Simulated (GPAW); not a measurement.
## Local fields in the dielectric function of CdS (Greenockite)

What do local fields and a kernel do to the response of CdS (Greenockite)?

Calculated with GPAW 26.7.0; PBE and many-body steps on it, plane waves.

The database entry behind the starting cell differs from later determinations by our own check (about 0.35 % long), so it need not match the best structure at ambient conditions.

## (1) Set-up

The structure is hexagonal, space group P6_3mc (No. 186). Conventional cell: a = 4.150 Å, b = 4.150 Å, c = 6.737 Å, α = 90.00°, β = 90.00°, γ = 120.00°. Nearest to Cd lie 4 S at 2.53 to 2.54 Å. Nearest to S lie 4 Cd at 2.53 to 2.54 Å. Farther neighbours and most contacts between anions are not listed.

Coordinates:

```cif
data_structure
_symmetry_space_group_name_H-M 'P6_3mc'
_symmetry_Int_Tables_number 186
_cell_length_a 4.1500
_cell_length_b 4.1500
_cell_length_c 6.7370
_cell_angle_alpha 90.000
_cell_angle_beta 90.000
_cell_angle_gamma 120.000
_cell_volume 100.48
loop_
_atom_site_label
_atom_site_type_symbol
_atom_site_symmetry_multiplicity
_atom_site_Wyckoff_symbol
_atom_site_fract_x
_atom_site_fract_y
_atom_site_fract_z
_atom_site_occupancy
Cd1 Cd 2 b 0.33333 0.66667 0.00000 1
S1 S 2 b 0.33333 0.66667 0.37500 1
```

The cell and positions come from the Crystallography Open Database and are kept as given unless a step says otherwise.

## (2) Empty states on the mesh, 9×9×4 mesh, 133 bands

This step: GPAW 26.7.0; DFT, PBE, plane waves, PAW.

The sums over transitions need many empty states on a uniform mesh; this step solves for them.

File run.py:

```python
import json
import numpy as np
from gpaw.mpi import world
from gpaw import GPAW

calc = GPAW('gs.gpw').fixed_density(kpts={'size': (9, 9, 4), 'gamma': True},
    nbands=155,
    convergence={'bands': 133},
    txt='nscf.txt')
calc.write('full.gpw', mode='all')
res = {}
kpts = calc.get_ibz_k_points()
res['kpts'] = kpts
res['eigenvalues'] = [calc.get_eigenvalues(kpt=k) for k in range(len(kpts))]
res['n_electrons'] = calc.get_number_of_electrons()

if world.rank == 0:
    with open('result.json', 'w') as f:
        json.dump(res, f, default=lambda x: x.tolist())
```

Launch:

```bash
$ mpirun -n 4 gpaw python run.py
```

Numbers of over 12 decimals in the logs are rounded to 6 here.

What it wrote:

```text
Diagonalizing LCAO Hamiltonian
Converting LCAO to pw mode
convergence criteria:
- Maximum integral of absolute [eigenst]ate change: 4e-08 eV^2 / valence electron
maximum number of iterations: 100

SCF iterations
|iter     |     time |      energy | eigst |  dens |
|iter:   1|  |             | +3.98 |       |
|iter:   2|  |             | +2.79 |       |
|iter:   3|  |             | +1.71 |       |
[...]
|iter:  17|  |             | -6.90 |       |
|iter:  18|  |             | -7.26 |       |
|iter:  19|  |             | -7.52c|       |
SCF steps: 19
  __  _  _
 | _ |_)|_||  |
 |__||  | ||/\| - 26.7.0

Input parameters:
  mode=PW(ecut=450.000000),
  convergence={'bands': 133},
  gpts=array([21, 21, 35]),
  kpts=MonkhorstPack(size=(9, 9, 4), gamma=True),
  maxiter=100,
  nbands=155,
  occupations=Occupations(name='fermi-dirac', width=0.001, fixmagmom=False),
  parallel={},
  xc=XC(name='PBE')
# Writing to full.gpw (mode='all')
  [... matrices ...]

timing:  # [seconds]
  Total: 0.114  # ━━━━━━━━━━━━━━━━━━━━━━━━━━━━━━━━━━━━━━━━━━━━━━━━━━━━━━━━━━━
```

It took 2.8 min on 4 MPI ranks of Arm Neoverse V1, shared host; peak memory 1 GiB.

Numbers from this step:

```yaml
gap: 1.178 eV
k_of_the_valence_top: 0, 0, 0
k_of_the_conduction_bottom: 0, 0, 0
least_direct_gap: 1.178 eV
k_points_computed: 43
lowest_point_of_the_top_converged_band_above_the_valence_top: 56.2771 eV
```

On this mesh the gap is 1.178 eV.

## (3) RPA response

The response function is computed on a frequency grid, with local fields up to the given cutoff.

This step: linear response, RPA, on PBE, plane waves, PAW.

File run.py:

```python
import json
import numpy as np
from gpaw.mpi import world
from gpaw.response.df import DielectricFunction

df = DielectricFunction('full.gpw',
    ecut=50,
    nbands=133,
    eta=0.2,
    frequencies={'type': 'nonlinear', 'domega0': 0.05, 'omega2': 10.0},
    intraband=False,
    txt='df.txt')
res = {'optical': {}, 'eels': []}
for d in 'xz':
    y0, y = df.get_dielectric_function(direction=d, xc='RPA', filename=None)
    res['optical'][d] = [y0.real, y0.imag, y.real, y.imag]
res['w'] = df.get_frequencies()
for q_c in [[0.1111111111, 0, 0], [0.2222222222, 0, 0], [0.4444444444, 0, 0], [0.7777777778, 0, 0], [1.2222222222, 0, 0]]:
    res['eels'].append(df.get_eels_spectrum(q_c=q_c, xc='RPA', filename=None))

if world.rank == 0:
    with open('result.json', 'w') as f:
        json.dump(res, f, default=lambda x: x.tolist())
```

Launch:

```bash
$ mpirun -n 4 gpaw python run.py
```

What it wrote:

```text
Using integrator: PointIntegrator
NonLinearFrequencyDescriptor(from 0.000 to 70.750 eV, 361 points)
Nonperiodic BCs:  [False False False]
Using integrator: PointIntegrator
NonLinearFrequencyDescriptor(from 0.000 to 70.750 eV, 361 points)
Nonperiodic BCs:  [False False False]

Calculating chi0 body with:
    Ground state adapter containing:
    Number of spins: 1
    Number of kpoints: 324
    Number of irreducible kpoints: 43
    Number of completely occupied states: 18
    Number of partially occupied states: 18
    Occupied states memory: 4.239349 M / cpu

    Linear response parametrization:
    q_c: [0.0, 0.0, 0.0]
    Number of frequency points: 361
    Planewave cutoff: 50.0
    Number of bands: 133
    Number of planewaves: 97
    Broadening (eta): 0.2
    comm.size: 4
    kncomm.size: 4
    blockcomm.size: 1

    Memory estimate of potentially large arrays:
        chi0_wGG: 51.828751 M / cpu
Integrating chi0 body.

Symmetries of q_c:
    Direct symmetries (Uq -> q): 6
    Indirect symmetries (TUq -> q): 6
In total 12 allowed symmetries.

  [... matrices ...]
43 groups of equivalent kpoints. 86.728395% reduction.

Integral kind: spectral function

Calculating chi0 optical extensions with:
    Ground state adapter containing:
    Number of spins: 1
    Number of kpoints: 324
    Number of irreducible kpoints: 43
    Number of completely occupied states: 18
    Number of partially occupied states: 18
    Occupied states memory: 4.239349 M / cpu

    Linear response parametrization:
    Number of frequency points: 361
    Planewave cutoff: 50.0
    Number of bands: 133
    Number of planewaves: 97
    Broadening (eta): 0.2
Integrating chi0 head and wings.

Symmetries of q_c:
    Direct symmetries (Uq -> q): 6
    Indirect symmetries (TUq -> q): 6
In total 12 allowed symmetries.

  [... matrices ...]
43 groups of equivalent kpoints. 86.728395% reduction.

Integral kind: spectral function wings

Calculating chi0 body with:
    Ground state adapter containing:
    Number of spins: 1
    Number of kpoints: 324
    Number of irreducible kpoints: 43
    Number of completely occupied states: 18
    Number of partially occupied states: 18
    Occupied states memory: 4.239349 M / cpu

    Linear response parametrization:
    q_c: [0.1111111111, 0.0, 0.0]
    Number of frequency points: 361
    Planewave cutoff: 50.0
    Number of bands: 133
    Number of planewaves: 86
    Broadening (eta): 0.2
    comm.size: 4
    kncomm.size: 4
    blockcomm.size: 1

    Memory estimate of potentially large arrays:
        chi0_wGG: 40.740295 M / cpu
Integrating chi0 body.

Symmetries of q_c:
    Direct symmetries (Uq -> q): 2
    Indirect symmetries (TUq -> q): 0
In total 2 allowed symmetries.

  [... matrices ...]
180 groups of equivalent kpoints. 44.444444% reduction.

Integral kind: spectral function

[... 4 further calls ...]
```

The job ended after 2.8 min (4 MPI ranks; peak memory 1.6 GiB; 11 min of CPU time).

This step gave:

- ε at zero frequency: 5.916
- the same without local fields: 6.534

The static value is 5.92.

The ε₂ has structure finer than the step of the table below, so its rows give means over 2 eV, whole bins alone (the curve runs from 0 to 39.8 eV). Peaks (eV: height): xx, no local fields 6.6: 8.05; xx, local fields 5.0: 5.56, 6.6: 5.41, 8.0: 5.02; zz, no local fields 2.0: 2.60, 5.4: 8.18, 6.6: 8.25, 7.8: 6.99; zz, local fields 2.0: 2.61, 5.4: 7.55, 6.8: 5.69, 8.0: 5.28.

RPA, broadening 0.2 eV. Table of ε₂ by photon energy; means over each step:

```csv
photon energy (eV),"xx, no local fields","xx, local fields","zz, no local fields","zz, local fields"
2,1.47,1.44,1.57,1.55
4,4.48,4.07,4.68,4.24
6,6.53,4.90,6.55,4.96
8,5.22,4.13,5.15,4.24
10,2.12,2.06,2.13,2.03
12,1.21,1.26,1.19,1.18
14,0.884,0.855,0.929,0.962
16,0.588,0.601,0.561,0.593
18,0.421,0.502,0.390,0.455
20,0.368,0.443,0.383,0.451
22,0.275,0.366,0.273,0.363
24,0.207,0.304,0.203,0.302
26,0.177,0.282,0.181,0.275
28,0.160,0.223,0.149,0.200
30,0.149,0.187,0.151,0.187
32,0.133,0.146,0.132,0.138
34,0.150,0.125,0.156,0.133
36,0.144,0.130,0.145,0.129
38,0.111,0.107,0.107,0.103
```

Optical limit, local fields. The loss function by energy loss; read off at these points:

```csv
energy loss (eV),xx,zz
0.0,0,0
1.0,0.0198,0.0164
2.0,0.0427,0.0670
3.0,0.0544,0.0553
4.0,0.0754,0.0628
5.0,0.128,0.112
6.0,0.163,0.214
7.0,0.214,0.197
8.0,0.199,0.189
9.0,0.360,0.354
10.0,0.443,0.431
11.0,0.630,0.700
12.0,0.748,0.737
13.0,1.07,1.09
13.4,1.18,1.04
14.0,1.06,0.913
15.0,1.32,1.30
15.4,1.49,1.51
15.6,1.41,1.61
16.0,1.28,1.46
17.0,1.24,1.40
18.0,1.14,1.12
19.0,0.987,0.924
20.0,0.966,0.957
21.0,0.890,0.979
22.0,0.845,0.756
23.0,0.710,0.808
24.0,0.662,0.630
25.0,0.572,0.605
26.0,0.578,0.581
27.0,0.507,0.504
28.0,0.449,0.373
29.0,0.405,0.400
30.0,0.354,0.338
31.0,0.333,0.325
32.0,0.260,0.238
33.0,0.212,0.208
34.0,0.197,0.207
35.0,0.210,0.230
36.0,0.202,0.190
37.0,0.195,0.196
38.0,0.165,0.160
39.0,0.140,0.127
```

RPA, local fields; q along the first reciprocal vector. Table of -Im 1/eps(q) by energy loss; read off at these points:

```csv
energy loss (eV),q = 0.194 1/A,q = 0.388 1/A,q = 0.777 1/A,q = 1.360 1/A,q = 2.137 1/A
0.00,0,0,0,0,0
2.50,0.0394,0.0238,0.00567,0.00606,0.00313
5.00,0.116,0.114,0.0721,0.0595,0.0305
7.50,0.201,0.191,0.171,0.116,0.0623
10.00,0.459,0.442,0.368,0.218,0.0770
12.50,0.882,0.812,0.524,0.258,0.118
13.40,1.08,0.946,0.564,0.258,0.122
15.00,1.14,0.984,0.628,0.299,0.130
15.40,1.26,1.08,0.673,0.311,0.140
16.60,1.12,1.14,0.959,0.405,0.171
17.50,0.973,1.04,0.937,0.464,0.193
18.00,0.984,1.02,0.973,0.531,0.204
20.00,0.883,0.923,0.952,0.626,0.237
22.50,0.732,0.752,0.805,0.699,0.276
25.00,0.562,0.566,0.610,0.658,0.313
27.50,0.466,0.434,0.434,0.546,0.339
30.00,0.375,0.371,0.352,0.459,0.415
32.50,0.259,0.265,0.273,0.330,0.361
35.00,0.261,0.273,0.294,0.316,0.341
37.50,0.247,0.256,0.278,0.283,0.313
```

## (4) ALDA response

This step: linear response, ALDA, on PBE, plane waves, PAW.

File run.py:

```python
import json
import numpy as np
from gpaw.mpi import world
from gpaw.response.df import DielectricFunction

df = DielectricFunction('full.gpw',
    ecut=50,
    nbands=133,
    eta=0.2,
    frequencies={'type': 'nonlinear', 'domega0': 0.05, 'omega2': 10.0},
    intraband=False,
    txt='df.txt')
res = {'optical': {}, 'eels': []}
for d in 'xz':
    y0, y = df.get_dielectric_function(direction=d, xc='ALDA', filename=None)
    res['optical'][d] = [y0.real, y0.imag, y.real, y.imag]
res['w'] = df.get_frequencies()
for q_c in [[0.4444444444, 0, 0]]:
    res['eels'].append(df.get_eels_spectrum(q_c=q_c, xc='ALDA', filename=None))

if world.rank == 0:
    with open('result.json', 'w') as f:
        json.dump(res, f, default=lambda x: x.tolist())
```

Launch:

```bash
$ mpirun -n 4 gpaw python run.py
```

What it wrote:

```text
Using integrator: PointIntegrator
NonLinearFrequencyDescriptor(from 0.000 to 70.750 eV, 361 points)
Nonperiodic BCs:  [False False False]
Using integrator: PointIntegrator
NonLinearFrequencyDescriptor(from 0.000 to 70.750 eV, 361 points)
Nonperiodic BCs:  [False False False]

Calculating chi0 body with:
    Ground state adapter containing:
    Number of spins: 1
    Number of kpoints: 324
    Number of irreducible kpoints: 43
    Number of completely occupied states: 18
    Number of partially occupied states: 18
    Occupied states memory: 4.239349 M / cpu

    Linear response parametrization:
    q_c: [0.0, 0.0, 0.0]
    Number of frequency points: 361
    Planewave cutoff: 50.0
    Number of bands: 133
    Number of planewaves: 97
    Broadening (eta): 0.2
    comm.size: 4
    kncomm.size: 4
    blockcomm.size: 1

    Memory estimate of potentially large arrays:
        chi0_wGG: 51.828751 M / cpu
Integrating chi0 body.

Symmetries of q_c:
    Direct symmetries (Uq -> q): 6
    Indirect symmetries (TUq -> q): 6
In total 12 allowed symmetries.

  [... matrices ...]
43 groups of equivalent kpoints. 86.728395% reduction.

Integral kind: spectral function

Calculating chi0 optical extensions with:
    Ground state adapter containing:
    Number of spins: 1
    Number of kpoints: 324
    Number of irreducible kpoints: 43
    Number of completely occupied states: 18
    Number of partially occupied states: 18
    Occupied states memory: 4.239349 M / cpu

    Linear response parametrization:
    Number of frequency points: 361
    Planewave cutoff: 50.0
    Number of bands: 133
    Number of planewaves: 97
    Broadening (eta): 0.2
Integrating chi0 head and wings.

Symmetries of q_c:
    Direct symmetries (Uq -> q): 6
    Indirect symmetries (TUq -> q): 6
[...]
In total: 1.000000 of the surface norm square could be covered on average

    RSHE of atom 2
      (l,m)   max weight  avg weight  included
[...]
[... further lines of this kind ...]
      In total: 1.000000 of the surface norm square is covered on average
      In total: 1.000000 of the surface norm square could be covered on average

[...]
(4,-2)  0.00000000  0.00000000  yes
      (4,-1)  0.00000000  0.00000000  yes
[...]
Calculating ALDA kernel
Calculating f(G)
    Calculating PAW corrections

[...]
[... further lines of this kind ...]
[...]
[... matrices ...]

Calculating chi0 body with:
    Ground state adapter containing:
    Number of spins: 1
    Number of kpoints: 324
    Number of irreducible kpoints: 43
    Number of completely occupied states: 18
    Number of partially occupied states: 18
    Occupied states memory: 4.239349 M / cpu

    Linear response parametrization:
    q_c: [0.4444444444, 0.0, 0.0]
    Number of frequency points: 361
    Planewave cutoff: 50.0
    Number of bands: 133
    Number of planewaves: 74
    Broadening (eta): 0.2
    comm.size: 4
    kncomm.size: 4
    blockcomm.size: 1

    Memory estimate of potentially large arrays:
        chi0_wGG: 30.164124 M / cpu
Integrating chi0 body.

Symmetries of q_c:
    Direct symmetries (Uq -> q): 2
    Indirect symmetries (TUq -> q): 0
In total 2 allowed symmetries.

  [... matrices ...]
180 groups of equivalent kpoints. 44.444444% reduction.

Integral kind: spectral function

Calculating ALDA kernel
Calculating f(G)
    Calculating PAW corrections

[...]
RSHE of atom 2
      (l,m)   max weight  avg weight  included
      In total: 1.000000 of the surface norm square is covered on average
      In total: 1.000000 of the surface norm square could be covered on average

    RSHE of atom 3
      (l,m)   max weight  avg weight  included
      In total: 1.000000 of the surface norm square is covered on average
      In total: 1.000000 of the surface norm square could be covered on average
```

The job ended after 56 s (4 MPI ranks; peak memory 1.9 GiB).

Numbers from this step:

```yaml
eps_at_zero_frequency: 6.193
the_same_without_local_fields: 6.534
```

The static value is 6.19.

## (5) RPA response, local-field cutoff (9×9×4 mesh, 133 bands, screening to 5 eV, broadening 0.2 eV)

This step: linear response, RPA, on PBE, plane waves, PAW.

Changes to run.py since step 4:

```diff
@@ -6,3 +6,3 @@
 df = DielectricFunction('full.gpw',
-    ecut=50,
+    ecut=5,
     nbands=133,
@@ -14,3 +14,3 @@
 for d in 'xz':
-    y0, y = df.get_dielectric_function(direction=d, xc='ALDA', filename=None)
+    y0, y = df.get_dielectric_function(direction=d, xc='RPA', filename=None)
     res['optical'][d] = [y0.real, y0.imag, y.real, y.imag]
@@ -18,3 +18,3 @@
 for q_c in [[0.4444444444, 0, 0]]:
-    res['eels'].append(df.get_eels_spectrum(q_c=q_c, xc='ALDA', filename=None))
+    res['eels'].append(df.get_eels_spectrum(q_c=q_c, xc='RPA', filename=None))
```

Launch:

```bash
$ mpirun -n 4 gpaw python run.py
```

What it wrote:

```text
Using integrator: PointIntegrator
NonLinearFrequencyDescriptor(from 0.000 to 70.750 eV, 361 points)
Nonperiodic BCs:  [False False False]
Using integrator: PointIntegrator
NonLinearFrequencyDescriptor(from 0.000 to 70.750 eV, 361 points)
Nonperiodic BCs:  [False False False]

Calculating chi0 body with:
    Ground state adapter containing:
    Number of spins: 1
    Number of kpoints: 324
    Number of irreducible kpoints: 43
    Number of completely occupied states: 18
    Number of partially occupied states: 18
    Occupied states memory: 4.239349 M / cpu

    Linear response parametrization:
    q_c: [0.0, 0.0, 0.0]
    Number of frequency points: 361
    Planewave cutoff: 5.0
    Number of bands: 133
    Number of planewaves: 3
    Broadening (eta): 0.2
    comm.size: 4
    kncomm.size: 4
    blockcomm.size: 1

    Memory estimate of potentially large arrays:
        chi0_wGG: 0.049576 M / cpu
Integrating chi0 body.

Symmetries of q_c:
    Direct symmetries (Uq -> q): 6
    Indirect symmetries (TUq -> q): 6
In total 12 allowed symmetries.

  [... matrices ...]
43 groups of equivalent kpoints. 86.728395% reduction.

Integral kind: spectral function

Calculating chi0 optical extensions with:
    Ground state adapter containing:
    Number of spins: 1
    Number of kpoints: 324
    Number of irreducible kpoints: 43
    Number of completely occupied states: 18
    Number of partially occupied states: 18
    Occupied states memory: 4.239349 M / cpu

    Linear response parametrization:
    Number of frequency points: 361
    Planewave cutoff: 5.0
    Number of bands: 133
    Number of planewaves: 3
    Broadening (eta): 0.2
Integrating chi0 head and wings.

Symmetries of q_c:
    Direct symmetries (Uq -> q): 6
    Indirect symmetries (TUq -> q): 6
In total 12 allowed symmetries.

  [... matrices ...]
43 groups of equivalent kpoints. 86.728395% reduction.

Integral kind: spectral function wings

Calculating chi0 body with:
    Ground state adapter containing:
    Number of spins: 1
    Number of kpoints: 324
    Number of irreducible kpoints: 43
    Number of completely occupied states: 18
    Number of partially occupied states: 18
    Occupied states memory: 4.239349 M / cpu

    Linear response parametrization:
    q_c: [0.4444444444, 0.0, 0.0]
    Number of frequency points: 361
    Planewave cutoff: 5.0
    Number of bands: 133
    Number of planewaves: 2
    Broadening (eta): 0.2
    comm.size: 4
    kncomm.size: 4
    blockcomm.size: 1

    Memory estimate of potentially large arrays:
        chi0_wGG: 0.022034 M / cpu
Integrating chi0 body.

Symmetries of q_c:
    Direct symmetries (Uq -> q): 2
    Indirect symmetries (TUq -> q): 0
In total 2 allowed symmetries.

  [... matrices ...]
180 groups of equivalent kpoints. 44.444444% reduction.

Integral kind: spectral function
```

It took 46 s on 4 MPI ranks; peak memory 1.2 GiB.

Numbers from this step:

```
ε at zero frequency           : 6.534
the same without local fields : 6.534
```

The static value is 6.53.

(Part 1 of 2 ends here.)

[Paths, hosts, dates, memory and timing lines, banners, echoed tables and standing remarks are left out of the program output.]

[Logs are printed without paths, hosts, clocks, repeated set-up lines and the standing remarks that a program may print on its own settings, such as how far it seeks lower states.]

[Runs of the session that timed out or met a known fault of the program may be left out.]

[Hosts, paths, dates, database ids (printed as entryN), source tags and the programs' standing remarks are cut or masked in the printed files.]
